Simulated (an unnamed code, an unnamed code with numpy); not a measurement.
**How the level of theory moves the band edges of ThSO**

Wanted: gap, extrema and masses of ThSO under several levels of theory at one cell.

Program: the unnamed code. Level of theory: DFT PBEsol, scalar-relativistic, plane waves, PAW, in the first sound run; inputs show where later runs differ. Results are calculated unless marked as measured.

In doubt: masses and optical values from hybrid runs of this build are listed as unsure (step 5), which bears on masses.

### Step 1. The starting structure

It takes space group P4/nmm (No. 129, tetragonal). The conventional cell has a = 3.963 Å, b = 3.963 Å, c = 6.746 Å, α = 90.00°, β = 90.00°, γ = 90.00°. Th has 4 O at 2.40 Å and 6 S at 2.99 to 3.73 Å nearest. S has 6 Th at 2.99 to 3.73 Å nearest. O has 4 Th at 2.40 Å nearest. Farther neighbours and most contacts between anions are not listed.

### Step 2. The cell as tabulated

The cell keeps its given size, so that the results do not carry the functional's error in volume. The ions relax in it.

Input file input.yaml:

```yaml
crystal:
  lattice:
    - [3.963, 0.0, 0.0]
    - [0.0, 3.963, 0.0]
    - [0.0, 0.0, 6.746]
  atoms:
    - { symbol: Th, position: [0.0, 0.5, 0.2] }
    - { symbol: Th, position: [0.5, 0.0, 0.8] }
    - { symbol: S, position: [0.0, 0.5, 0.647] }
    - { symbol: S, position: [0.5, 0.0, 0.353] }
    - { symbol: O, position: [0.0, 0.0, 0.0] }
    - { symbol: O, position: [0.5, 0.5, 0.0] }
kpoints:
  mp_grid: { grid: [8, 8, 4] }
hamiltonian:
  xc: pbesol
scf:
  occupations: { method: gaussian, width: 0.02 }
output:
  forces: true
  stress: true
  eigenvalues: true
  populations: true
  write_density: true
  write_potential: true
  elf: true
  volumetric_format: npy
relax:
  adjacent_minimum: "off"
  f_tol: 0.001
  max_steps: 60
```

Run with:

```
dft run input.yaml --threads 4 --pin off --max-ram 9216MiB --backend cpu --events-out ev --progress --plain --runs-dir out
```

Numbers of over 12 decimals in the logs are rounded to 6 here.

What it wrote:

```text
[...]
- { symbol: Th, position: [0.5, 0, 0.800906] }
    - { symbol: S, position: [0, 0.5, 0.638596] }
    - { symbol: S, position: [0.5, 0, 0.361404] }
    - { symbol: O, position: [0, 0, 0] }
    - { symbol: O, position: [0.5, 0.5, 0] }
--- Löwdin populations: 6 sites ---
  site symbol       q [e]
     0     Th     11.2180
     1     Th     11.2180
     2      S      6.2658
     3      S      6.2658
     4      O      6.4484
     5      O      6.4484
  spilling = 0.002825 (of n_electrons = 48.000000)
[key lines of the parts left out:]
SCF converged after 4 iterations
Free energy (F): -29017.270814 eV
Fermi energy:    12.750924 eV
P = ⅓ Tr σ = -2.9461 GPa (-29.461 kbar)
```

Wall time 13 s (4 threads of Arm Neoverse V2, shared host); peak memory 0.51 GiB.

Step by step:

```
step  energy less that of the first step (eV)  largest force component (eV/Å)
   1                                   0.0000                          0.4706
   2                                   0.1146                          1.0433
   3                                  -0.0284                          0.0187
   4                                  -0.0285                          0.0026
   5                                  -0.0285                          0.0007
```

Relaxation step 2 was tried and not accepted.

Forces are held to the 16 operations that the run works with; a distortion that breaks them can't arise in this run.

The atoms that moved most (Å):

```
atom     dx     dy      dz  length
  S3  0.000  0.000  -0.057   0.057
  S4  0.000  0.000   0.057   0.057
 Th2  0.000  0.000   0.006   0.006
 Th1  0.000  0.000  -0.006   0.006
```

This step gave:

```yaml
free_energy: -29017.2708 eV
pressure: -2.946 GPa
energy_per_atom: -4836.2118 eV
volume_per_atom: 17.66 Å³/atom
vbm_k: 0, 0, 0
cbm_k: 0, 0, 0
gap_on_the_ground_state_mesh: 0.9826 eV
direct_gap_on_the_ground_state_mesh: 0.9826 eV
```

The relaxation ends 4.7 meV an atom lower, with a largest force component of 7.1e-4 eV/Å.

### Step 3. Effective masses

Central differences along 13 directions give the curvature at each extremum. Two step lengths are used, which the caption names.

Input file input.yaml:

```yaml
crystal:
  lattice:
    - [3.963, 0.0, 0.0]
    - [0.0, 3.963, 0.0]
    - [0.0, 0.0, 6.746]
  atoms:
    - { symbol: Th, position: [0.0, 0.5, 0.1990942261] }
    - { symbol: Th, position: [0.5, 0.0, 0.8009057739] }
    - { symbol: S, position: [0.0, 0.5, 0.6385959824] }
    - { symbol: S, position: [0.5, 0.0, 0.3614040176] }
    - { symbol: O, position: [0.0, 0.0, 0.0] }
    - { symbol: O, position: [0.5, 0.5, 0.0] }
kpoints:
  mp_grid: { grid: [8, 8, 4] }
hamiltonian:
  xc: pbesol
scf:
  occupations: { method: gaussian, width: 0.01 }
  n_extra_bands: 12
output:
  eigenvalues: true
  eigenstates:
    kpoints:
      - [0.0, 0.0, 0.0]
      - [0.005045848, 0.0, 0.0]
      - [0.0, 0.005045848, 0.0]
      - [0.0, 0.0, 0.008589274]
      - [0.003567954, 0.003567954, 0.0]
      - [0.003567954, -0.003567954, 0.0]
      - [0.003567954, 0.0, 0.006073534]
      - [0.003567954, 0.0, -0.006073534]
      [... 98 more points cut here ...]
checkpoint:
  read: start.run
  write: ck
  compress: false
  write_wavefunctions: false
  write_every: 100000
```

What it wrote:

```text
Warning: checkpoint.read: basis.xc_grid differs: saved 2, current 1 (points along each axis for each point of the dense box; where the key is left out runs that use forces, runs that use the stress, dielectric runs by a finite field, finite-displacement phonons, runs of phonons.displacement_patterns under a GGA or a meta-GGA, phonons by method: dfpt, dielectric runs by the response, runs on support functions, runs on [...]
[...]
--- Band table (eV; the first three rows and the last of 45) ---
  k-point 0: bands = [... 20 lower, 10.3778, 12.2371, 12.2595, 12.2595, 13.2421, 14.6652, 15.2484, 15.4777, ... 8 higher]
  k-point 1: bands = [... 20 lower, 10.6284, 11.7078, 12.0423, 12.0423, 13.4506, 14.4648, 15.2666, 15.5468, ... 8 higher]
  k-point 2: bands = [... 20 lower, 10.9599, 10.9789, 11.7271, 11.7271, 13.9119, 14.0092, 15.2915, 15.5503, ... 8 higher]
  k-point 44: bands = [... 20 lower, 11.1608, 11.1608, 11.2724, 11.2724, 15.3089, 15.3089, 15.4039, 15.4039, ... 8 higher]
[key lines of the parts left out:]
SCF converged after 2 iterations
Free energy (F): -29017.270859 eV
Fermi energy:    12.750822 eV
```

It took 5.6 s on 4 threads; peak memory 0.48 GiB; 21 s of CPU time.

This step gave:

```
free energy                     : -29017.2709 eV
gap                             : 0.9826 eV
least direct gap at the extrema : 0.9826 eV
```

Principal masses from central differences at 0.008 and 0.03 1/Å; none where several bands meet, where no mass tensor could be fitted or where the gap at the point is too small for a parabola. Band extrema:

```
      band  point  k1  k2  k3  valleys in the zone  degeneracy  E - E_VBM (eV)  direct gap there (eV)  m1 (m_e)  m2 (m_e)  m3 (m_e)  DOS mass of one valley (m_e)  conductivity mass (m_e)  non-parabolicity (1/eV)
conduction      Γ   0   0   0                    1           1          0.9826                 0.9826     0.386     0.386     0.943                          0.52                    0.481                        -
   valence      Γ   0   0   0                    1           2               0                 0.9826         -         -         -                             -                        -                        -
```

The refined gap is 0.983 eV, within a few meV of the value on the ground-state mesh. Spin–orbit coupling is left out, and with these heavy atoms it can move the edges and change the masses.

### Step 4. Self-consistent run, HSE06

This step: DFT HSE06, scalar-relativistic, plane waves, PAW (unnamed code).

Input file input.yaml:

```yaml
crystal:
  lattice:
    - [3.963, 0.0, 0.0]
    - [0.0, 3.963, 0.0]
    - [0.0, 0.0, 6.746]
  atoms:
    - { symbol: Th, position: [0.0, 0.5, 0.1990942261] }
    - { symbol: Th, position: [0.5, 0.0, 0.8009057739] }
    - { symbol: S, position: [0.0, 0.5, 0.6385959824] }
    - { symbol: S, position: [0.5, 0.0, 0.3614040176] }
    - { symbol: O, position: [0.0, 0.0, 0.0] }
    - { symbol: O, position: [0.5, 0.5, 0.0] }
kpoints:
  mp_grid: { grid: [6, 6, 4] }
hamiltonian:
  xc: hse06
scf:
  occupations: { method: gaussian, width: 0.01 }
output:
  forces: true
  stress: true
  eigenvalues: true
  populations: true
```

What it wrote:

```text
[...]
k-point 2: bands = [... 20 lower, 10.3749, 10.4640, 11.3035, 11.3035, 14.6641, 14.6918, 16.4789, 16.5078, ... 2 higher]
  k-point 29: bands = [... 20 lower, 10.5469, 10.5469, 10.7434, 10.7434, 16.5796, 16.5796, 16.6393, 16.6393, ... 2 higher]
--- Löwdin populations: 6 sites ---
  site symbol       q [e]
     0     Th     11.0171
     1     Th     11.0171
     2      S      6.3627
     3      S      6.3627
     4      O      6.5440
     5      O      6.5440
  spilling = 0.003177 (of n_electrons = 48.000000)
[key lines of the parts left out:]
Free energy (F): -29425.644889 eV
Fermi energy:    12.818323 eV
P = ⅓ Tr σ = -0.3781 GPa (-3.781 kbar)
```

Elapsed: 63 s, on 4 threads; peak memory 3.8 GiB; 3.4 min of CPU time.

Numbers from this step:

```
free energy                         : -29425.6449 eV
pressure                            : -0.3781 GPa
energy per atom                     : -4904.2741 eV
gap on the ground-state mesh        : 2.014 eV
direct gap on the ground-state mesh : 2.014 eV
```

At this level the gap is 2.01 eV on the k-mesh of the self-consistent run, which can miss the band edges.

### Step 5. Hybrid levels at the extrema, HSE06

Exact exchange costs far more for each k-point, so these levels are solved only at the extrema found before and at a few neighbours for the electron mass.

Changes to input.yaml since step 4:

```diff
@@ -18,6 +18,12 @@
   occupations: { method: gaussian, width: 0.01 }
+  n_extra_bands: 7
 output:
-  forces: true
-  stress: true
   eigenvalues: true
-  populations: true
+  eigenstates:
+    kpoints:
+      - [0.0, 0.0, 0.0]
+      - [0.0, 0.0, 0.0]
+      - [-0.016939273, 0.008432112, 0.0]
+      - [0.0, 0.0, 0.032209777]
+      - [0.016939273, -0.008432112, 0.0]
+      - [0.0, 0.0, -0.032209777]
```

What it wrote:

```text
[...]
Crystal: 6 atoms, lattice volume = 105.948 Å³
Basis set: ecut = 420 eV, 2079 PW (Γ)
Bands: 31, of which v1, the nominal top of the filled ones, is band 24 counted from 1 (23 counted from 0)
Symmetry: 16 space group operations
[...]
k-points: 30 of 144
[...]
SCF iter   1: F=—  HF=-29419.540391 eV  |F-HF|=—  |Δ(HF+E_count)|=         —  Δρ=4.75e-3  dr2=8.45e-3  ethr=1.77e-3  ⟨swp⟩=6.1  Hψ=4706  notcnv=0
[...]
Fermi energy:    12.818330 eV
[...]
--- Band table (eV; the first three rows and the last of 30) ---
  k-point 0: bands = [... 20 lower, 9.7931, 11.7409, 11.8114, 11.8114, 13.8253, 15.6049, 16.4651, 16.4663, ... 3 higher]
  k-point 1: bands = [... 20 lower, 10.0473, 11.2067, 11.6016, 11.6016, 14.0675, 15.3267, 16.4705, 16.5194, ... 3 higher]
  k-point 2: bands = [... 20 lower, 10.3749, 10.4641, 11.3035, 11.3035, 14.6641, 14.6918, 16.4788, 16.5077, ... 3 higher]
  k-point 29: bands = [... 20 lower, 10.5469, 10.5469, 10.7435, 10.7435, 16.5794, 16.5794, 16.6392, 16.6392, ... 3 higher]
[key lines of the parts left out:]
Free energy (F): -29425.644947 eV
```

Run time: 1.9 min. Hardware: 4 threads; peak memory 4.2 GiB.

This step gave:

- energy per atom: -4904.2742 eV
- gap: 2.014 eV

From the run's Fermi level; bands 1 to 24 are filled. Levels at the listed points:

```
     k1       k2       k3  band 22 (eV)  band 23 (eV)  band 24 (eV)  band 25 (eV)  band 26 (eV)  band 27 (eV)
      0        0        0        -1.077        -1.007        -1.007         1.007         2.787         3.647
      0        0        0        -1.077        -1.007        -1.007         1.007         2.787         3.647
-0.0169   0.0084        0        -1.081        -1.025        -1.011         1.017         2.791         3.643
      0        0   0.0322        -1.088        -1.011        -1.011         1.011         2.782         3.647
 0.0169  -0.0084        0        -1.081        -1.025        -1.011         1.017         2.791         3.643
      0        0  -0.0322        -1.088        -1.011        -1.011         1.011         2.782         3.647
```

The gap goes from 0.98 eV at the first level to 2.01 eV, as exact exchange lowers the filled states against the empty ones.

### Step 6. The levels side by side

This step: a comparison of the levels above (unnamed code with numpy post-processing).

Conductivity masses. Electrons: from the curvature at the edge. Holes: thermal values at 300 K, over all valleys and branches. Hybrid rows hold curvatures from a few points. CPU times add up the ground-state, band and mass runs of each level on shared hosts; where the first level's ground state is a relaxation, they do not compare like with like.

```
      level  gap (eV)  VBM  CBM  electron conductivity mass (mₑ)  hole conductivity mass (mₑ)  CPU (s)
PBEsol, PAW     0.983    Γ    Γ                            0.481                        0.832       93
 HSE06, PAW     2.014    Γ    Γ                             0.43                            -      632
```

### Step 7. What came out

| Quantity | Value |
| --- | --- |
| PBEsol, PAW | gap 0.98 eV, Γ to Γ, electron conductivity mass 0.481 mₑ |
| HSE06, PAW | gap 2.01 eV, Γ to Γ, electron conductivity mass 0.43 mₑ |

**Reading.** The electron mass moves less than the gap (0.43 to 0.48 mₑ), so the choice among these levels matters little for it. The hybrid's mass rests on level differences of a few meV at one step length, so it is rough. At the common cell the levels leave pressures from -2.9 to -0.4 GPa; each relaxed on its own would give another gap. All levels share one cell, so the differences come from the level of theory, and a little from the coarser k-mesh of the hybrid.

[Launcher and loader lines and one remark on files are left out of these logs.]

[Logs are printed without paths, hosts, clocks, repeated set-up lines and the standing remarks that a program may print on its own settings, such as how far it seeks lower states.]

[Hosts, paths, dates, database ids (printed as entryN), source tags and the programs' standing remarks are cut or masked in the printed files.]
